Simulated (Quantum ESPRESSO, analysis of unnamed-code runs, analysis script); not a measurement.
**Where V_O puts its levels in Li2O (Fm-3m) (Quantum ESPRESSO)**

At which Fermi levels does V_O in Li2O (Fm-3m) change its charge? Model: a cell of 81 host atoms with 1 O taken out.

Program: Quantum ESPRESSO 7.5. Level of theory: Quantum ESPRESSO plane-wave DFT, PBEsol, GBRV 1.5 PBEsol potentials. Results are calculated unless marked as measured.

### 1. Starting point

The cell holds 80 atoms: 54 Li and 26 O. Its edges and angles: a = 9.855 Å, b = 9.855 Å, c = 9.855 Å, α = 60.0°, β = 60.0°, γ = 60.0°. It derives from Li2O (space group Fm-3m). Nearest the centre at fractional (0.667, 0.333, 0.667): Li31 at 2.01 Å, Li44 at 2.01 Å, Li40 at 2.01 Å, Li58 at 2.01 Å, Li62 at 2.01 Å, Li34 at 2.01 Å, Li71 at 2.01 Å, Li68 at 2.01 Å.

Coordinates:

```
CELL_PARAMETERS angstrom
0.00000 6.96880 6.96880
6.96880 0.00000 6.96880
6.96880 6.96880 0.00000
ATOMIC_POSITIONS crystal
Li 0.25000 0.25000 0.25000
Li 0.08333 0.08333 0.08333
O 0.00000 0.00000 0.00000
Li 0.25000 0.25000 0.58333
Li 0.08333 0.08333 0.41667
O 0.00000 0.00000 0.33333
Li 0.25000 0.25000 0.91667
Li 0.08333 0.08333 0.75000
O 0.00000 0.00000 0.66667
Li 0.25000 0.58333 0.25000
Li 0.08333 0.41667 0.08333
O 0.00000 0.33333 0.00000
Li 0.25000 0.58333 0.58333
Li 0.08333 0.41667 0.41667
O 0.00000 0.33333 0.33333
Li 0.25000 0.58333 0.91667
Li 0.08333 0.41667 0.75000
O 0.00000 0.33333 0.66667
Li 0.25000 0.91667 0.25000
Li 0.08333 0.75000 0.08333
O 0.00000 0.66667 0.00000
Li 0.25000 0.91667 0.58333
Li 0.08333 0.75000 0.41667
O 0.00000 0.66667 0.33333
Li 0.25000 0.91667 0.91667
Li 0.08333 0.75000 0.75000
O 0.00000 0.66667 0.66667
Li 0.58333 0.25000 0.25000
Li 0.41667 0.08333 0.08333
O 0.33333 0.00000 0.00000
Li 0.58333 0.25000 0.58333
Li 0.41667 0.08333 0.41667
O 0.33333 0.00000 0.33333
Li 0.58333 0.25000 0.91667
Li 0.41667 0.08333 0.75000
O 0.33333 0.00000 0.66667
Li 0.58333 0.58333 0.25000
Li 0.41667 0.41667 0.08333
O 0.33333 0.33333 0.00000
Li 0.58333 0.58333 0.58333
Li 0.41667 0.41667 0.41667
O 0.33333 0.33333 0.33333
Li 0.58333 0.58333 0.91667
Li 0.41667 0.41667 0.75000
O 0.33333 0.33333 0.66667
Li 0.58333 0.91667 0.25000
Li 0.41667 0.75000 0.08333
O 0.33333 0.66667 0.00000
Li 0.58333 0.91667 0.58333
Li 0.41667 0.75000 0.41667
O 0.33333 0.66667 0.33333
Li 0.58333 0.91667 0.91667
Li 0.41667 0.75000 0.75000
O 0.33333 0.66667 0.66667
Li 0.91667 0.25000 0.25000
Li 0.75000 0.08333 0.08333
O 0.66667 0.00000 0.00000
Li 0.91667 0.25000 0.58333
Li 0.75000 0.08333 0.41667
O 0.66667 0.00000 0.33333
Li 0.91667 0.25000 0.91667
Li 0.75000 0.08333 0.75000
O 0.66667 0.00000 0.66667
Li 0.91667 0.58333 0.25000
Li 0.75000 0.41667 0.08333
O 0.66667 0.33333 0.00000
Li 0.91667 0.58333 0.58333
Li 0.75000 0.41667 0.41667
O 0.66667 0.33333 0.33333
Li 0.91667 0.58333 0.91667
Li 0.75000 0.41667 0.75000
Li 0.91667 0.91667 0.25000
Li 0.75000 0.75000 0.08333
O 0.66667 0.66667 0.00000
Li 0.91667 0.91667 0.58333
Li 0.75000 0.75000 0.41667
O 0.66667 0.66667 0.33333
Li 0.91667 0.91667 0.91667
Li 0.75000 0.75000 0.75000
O 0.66667 0.66667 0.66667
```

Screening for the image-charge correction: ε∞ = 2.94, ε0 = 7.43, from a response run on this crystal (DFPT, PBEsol, ph.x of Quantum ESPRESSO) at that run's own cell.

The relaxed host is scaled by +1.4 % along all axes; the dielectric constants are those of the unstrained host.

The cell's shortest repeat is 9.9 Å.

### 2. Quantum ESPRESSO: the charge states

Each charge needs its own total energy at its own relaxed structure. These runs start from structures relaxed at a lower cutoff in the same cell. A uniform background keeps charged cells neutral.

Method: Quantum ESPRESSO plane-wave DFT, PBEsol, GBRV 1.5 PBEsol potentials. One state in full; the table below says how the others differ.

The input, pw.in:

```
&CONTROL
  calculation = 'relax'
  prefix = 'pwscf'
  outdir = './tmp'
  pseudo_dir = './pseudo'
  tprnfor = .true.
  disk_io = 'low'
  nstep = 70
  forc_conv_thr = 0.00097
  etot_conv_thr = 0.0001
/
&SYSTEM
  ibrav = 0
  nat = 80
  ntyp = 2
  ecutwfc = 40
  ecutrho = 324
  nbnd = 162
  occupations = 'fixed'
  tot_charge = 2
  nosym = .true.
/
&ELECTRONS
  conv_thr = 8d-08
  electron_maxstep = 100
  mixing_beta = 0.5
/
&IONS
  ion_dynamics = 'bfgs'
/
ATOMIC_SPECIES
Li     6.9400 li_pbesol_v1.4.uspp.F.UPF
O     15.9990 o_pbesol_v1.2.uspp.F.UPF
CELL_PARAMETERS angstrom
   0.0000000000    6.9688021260    6.9688021260
   6.9688021260    0.0000000000    6.9688021260
   6.9688021260    6.9688021260    0.0000000000
ATOMIC_POSITIONS crystal
Li     0.2509949421    0.2488659108    0.2507523537
Li     0.0848347677    0.0794422980    0.0848464134
[... 28 atom lines left out ...]
Li     0.5697471269    0.2357788673    0.5691928837
[... 2 atom lines left out ...]
Li     0.5694233834    0.2367619979    0.9581036401
[... 5 atom lines left out ...]
Li     0.5698364683    0.6245171952    0.5693860925
[... 3 atom lines left out ...]
Li     0.3750096224    0.4303177953    0.7644188823
O      0.3354935160    0.3331061793    0.6667345681
[... 8 atom lines left out ...]
O      0.3354042644    0.6646639056    0.6667801925
[... 2 atom lines left out ...]
O      0.6670575077    0.0021596928   -0.0020934672
Li     0.9596464673    0.2357179728    0.5693572388
[... 3 atom lines left out ...]
Li     0.7646084934    0.0421193281    0.7633771013
[... 5 atom lines left out ...]
Li     0.7648136869    0.4304701347    0.3751535003
O      0.6670988137    0.3332735634    0.3352714523
[... 1 atom line left out ...]
Li     0.7646716114    0.4312076366    0.7643653288
[... 8 atom lines left out ...]
O      0.6671353794    0.6648569588    0.6667784429
K_POINTS crystal
1
0.25 0.25 0.25 1.0
```

The input, pp_potential.in:

```
&INPUTPP
  prefix = 'pwscf'
  outdir = './tmp'
  filplot = 'potential.dat'
  plot_num = 11
/
&PLOT
  nfile = 1
  filepp(1) = 'potential.dat'
  iflag = 3
  output_format = 6
  fileout = 'potential.cube'
/
```

Launch:

```sh
> OMP_NUM_THREADS=1 mpirun -n 4 pw.x -in pw.in > pw.out
> OMP_NUM_THREADS=1 mpirun -n 4 pp.x -in pp_potential.in > pp_potential.out
```

The log of the run:

```text
[shortened: banners, details of potentials and solvers, and blank lines are left out]
     one sub-group per band group will be used
     scalapack distributed-memory algorithm (size of sub-group:  2*  2 procs)
     bravais-lattice index     =            0
     lattice parameter (alat)  =      18.6240  a.u.
     unit-cell volume          =    4567.7360 (a.u.)^3
     number of atoms/cell      =           80
     number of atomic types    =            2
     number of electrons       =       316.00
     number of Kohn-Sham states=          162
     kinetic-energy cutoff     =      40.0000  Ry
     charge density cutoff     =     324.0000  Ry
     scf convergence threshold =      8.0E-08
     mixing beta               =       0.5000
     number of iterations used =            8  plain     mixing
     energy convergence thresh.=      1.0E-04
     force convergence thresh. =      9.7E-04
     Exchange-correlation= SLA  PW   PSX  PSC
                           (   1   4  10   8   0   0   0)
     nstep                     =           70
     crystal axes: (cart. coord. in units of alat)
               a(1) = (   0.000000   0.707107   0.707107 )
               a(2) = (   0.707107   0.000000   0.707107 )
               a(3) = (   0.707107   0.707107   0.000000 )
     PseudoPot. # 1 for Li read from file:
     li_pbesol_v1.4.uspp.F.UPF
     Pseudo is Ultrasoft, Zval =  3.0
     PseudoPot. # 2 for O  read from file:
     o_pbesol_v1.2.uspp.F.UPF
     Pseudo is Ultrasoft + core correction, Zval =  6.0
[...]
atomic species   valence    mass     pseudopotential
     Li                3.00     6.94000     Li( 1.00)
     O                 6.00    15.99900     O ( 1.00)
[...]
k = 0.1768 0.1768 0.1768 ( 19528 PWs)   bands (ev):
   -39.9807 -39.9665 -39.9618 -39.9582 -39.9495 -39.9445 -39.9417 -39.9293
[...]
highest occupied, lowest unoccupied level (ev):     2.4380    5.1829
!    total energy              =   -1621.42592154 Ry
     estimated scf accuracy    <       0.00000004 Ry
[...]
convergence has been achieved in  11 iterations
     Forces acting on atoms (cartesian axes, Ry/au):
     atom    1 type  1   force =     0.00007894   -0.00043678    0.00004033
[...]
Total force =     0.005145     Total SCF correction =     0.000214
[...]
number of scf cycles    =   1
     number of bfgs steps    =   0
     energy             new  =   -1621.4259215430 Ry
     new trust radius        =       0.0014413219 bohr
[...]
ATOMIC_POSITIONS (crystal)
Li               0.2509768927        0.2488870225        0.2507372363
[...]
Self-consistent Calculation
[...]
k = 0.1768 0.1768 0.1768 ( 19528 PWs)   bands (ev):
   -39.9799 -39.9651 -39.9613 -39.9581 -39.9483 -39.9441 -39.9418 -39.9289
[...]
highest occupied, lowest unoccupied level (ev):     2.4379    5.1843
!    total energy              =   -1621.42596679 Ry
[...]
convergence has been achieved in   6 iterations
     Forces acting on atoms (cartesian axes, Ry/au):
     atom    1 type  1   force =     0.00006735   -0.00026185    0.00005593
[...]
Total force =     0.003337     Total SCF correction =     0.000016
[...]
bfgs converged in   3 scf cycles and   2 bfgs steps
[...]
End of BFGS Geometry Optimization
     Final energy             =   -1621.4259667851 Ry
[...]
ATOMIC_POSITIONS (crystal)
Li               0.2509579414        0.2489104132        0.2507215283
[...]
JOB DONE.
```

It took 2.2 min on 4 MPI ranks of Arm Neoverse V2, shared host; peak memory 1.6 GiB; 8.8 min of CPU time.

The runs, on 4 MPI ranks of Arm Neoverse V2, shared host:

```csv
charge,moment held (μB),k-points,occupations,outcome,force calls,largest force component (eV/Å),time
+2,no spin,"one point at (¼, ¼, ¼)",fixed,converged,3,0.020,2.2 min
0,no spin,"one point at (¼, ¼, ¼)",fixed,converged,2,0.023,97 s
+1,1,"one point at (¼, ¼, ¼)",fixed,converged,2,0.022,3.9 min
```

### 3. Corrections and levels

A charged cell interacts with its periodic copies and the background. The energy of a point charge, screened by the host's static dielectric constant, removes the leading part. The potential at far atoms (Gaussian weight of 0.7 Å), less the host's and less the model's, gives a shift, which enters times the charge.

The host is the defect-free supercell at the same k-points; band edges come from the unit cell, dense mesh. Chemical potentials: Li (bcc) and O (O2 molecule), in the same program.

Quantum ESPRESSO, by state, in eV:

```csv
charge,moment (μB),"energy over the host, electrons at the valence top",point-charge term,shift at far sites,its spread,correction
+2,0,438.201,1.276,-0.210,0.085,0.855
0,0,442.918,0.000,-0.140,0.031,0.000
+1,1,440.213,0.319,-0.156,0.048,0.163
```

Potentials at atomic sites for charge +2, some of the atoms:

```csv
atom,"distance from the model charge, at the starting site (Å)",potential less the host's (eV),point-charge model (eV)
Li40,2.344,-0.394,-0.446
Li31,2.350,-0.401,-0.442
O45,3.265,-0.141,-0.044
O80,3.270,-0.140,-0.042
Li41,3.904,-0.097,0.104
Li37,3.907,-0.096,0.104
Li16,3.909,-0.097,0.104
Li7,3.912,-0.097,0.105
Li75,3.913,-0.098,0.105
O30,4.664,-0.182,0.216
Li17,5.059,0.040,0.178
Li79,5.063,0.043,0.178
Li28,5.064,0.041,0.178
O36,5.688,0.003,0.215
Li32,6.031,0.083,0.223
Li25,6.042,-0.079,0.264
```

Levels between the charges obtained, the lowest state of each, in eV from the valence top:

```csv
level,corrected,uncorrected
(+2/+1),1.320,2.012
(+1/0),2.543,2.705
```

Limit set by the element alone; other compounds of these elements are not counted. Chemical potentials from the elements' reference states: Li 0.00 eV, O -5.63 eV. Formation energy by charge state (Li-rich; gap 4.81 eV):

```csv
charge,at valence top (eV),at conduction bottom (eV),correction included (eV)
+2,-3.02,6.60,0.85
+1,-1.70,3.11,0.16
0,0.84,0.84,0.00
```

```
Fermi level (eV)  lowest formation energy (eV)
            0.00                         -3.02
            0.44                         -2.15
            0.87                         -1.27
            1.31                         -0.40
            1.75                          0.05
            2.19                          0.48
            2.63                          0.84
            3.06                          0.84
            3.50                          0.84
            3.94                          0.84
            4.38                          0.84
            4.81                          0.84
```

Limit set by the element alone; other compounds of these elements are not counted. Chemical potentials from the elements' reference states: O 0.00 eV, Li -2.81 eV. Formation energy by charge state (O-rich; gap 4.81 eV):

```csv
charge,at valence top (eV),at conduction bottom (eV),correction included (eV)
+2,2.61,12.23,0.85
+1,3.93,8.74,0.16
0,6.47,6.47,0.00
```

Fermi level (eV), lowest formation energy (eV) and a bar from the least value:
```
     0.00       2.61 
     0.44       3.48 #######
     0.87       4.36 ##############
     1.31       5.23 ####################
     1.75       5.67 ########################
     2.19       6.11 ###########################
     2.63       6.47 ##############################
     3.06       6.47 ##############################
     3.50       6.47 ##############################
     3.94       6.47 ##############################
     4.38       6.47 ##############################
     4.81       6.47 ##############################
```

### 4. Outcome

```
gap of the host                                                                                            : 4.81 eV
level (plus 2/plus 1)                                                                                      : 1.32 eV above the valence top
level (plus 1/0)                                                                                           : 2.54 eV above the valence top
formation energy at charge plus 2, Fermi level at the valence top, the exchanged atoms from their elements : 2.61 eV
formation energy at charge plus 1, Fermi level at the valence top, the exchanged atoms from their elements : 3.93 eV
formation energy at charge 0, Fermi level at the valence top, the exchanged atoms from their elements      : 6.47 eV
```

In words: With Quantum ESPRESSO, V_O has (+2/+1) at 1.32 and (+1/0) at 2.54 eV above the valence top, in a gap of 4.81 eV (charges 0 to +2 were run). The largest correction, 0.855 eV at charge +2, is 1.276 eV from the point charge and -0.421 eV from the shift. The cell is strained by 1.40 % along each axis, and the dielectric constants are those of the unstrained crystal. The potential shift scatters over the far sites; times the charge that is up to 0.17 eV, a measure of how far the corrections hold. Under Li-rich conditions the lowest formation energy of the charges run is negative for Fermi levels from 0.00 to 1.70 eV. The elemental reference is the O2 molecule, taken at 0 K, with no correction of the binding and no zero-point energy. Limits: one k-point off the zone centre stands for the whole zone; PBEsol makes the gap too small and tends to spread out bound carriers.

[Logs are printed without paths, hosts, clocks, repeated set-up lines and the standing remarks that a program may print on its own settings, such as how far it seeks lower states.]

[Hosts, paths, dates, database ids (printed as entryN), source tags and the programs' standing remarks are cut or masked in the printed files.]

[Where a table of states has a column of steps, it counts the stored structures, which are thinned; the runs took as many ionic steps or more.]

[For some hosts the program warned that the k-mesh of the response run may be too coarse for force constants and the static dielectric constant; such warnings are not shown here.]
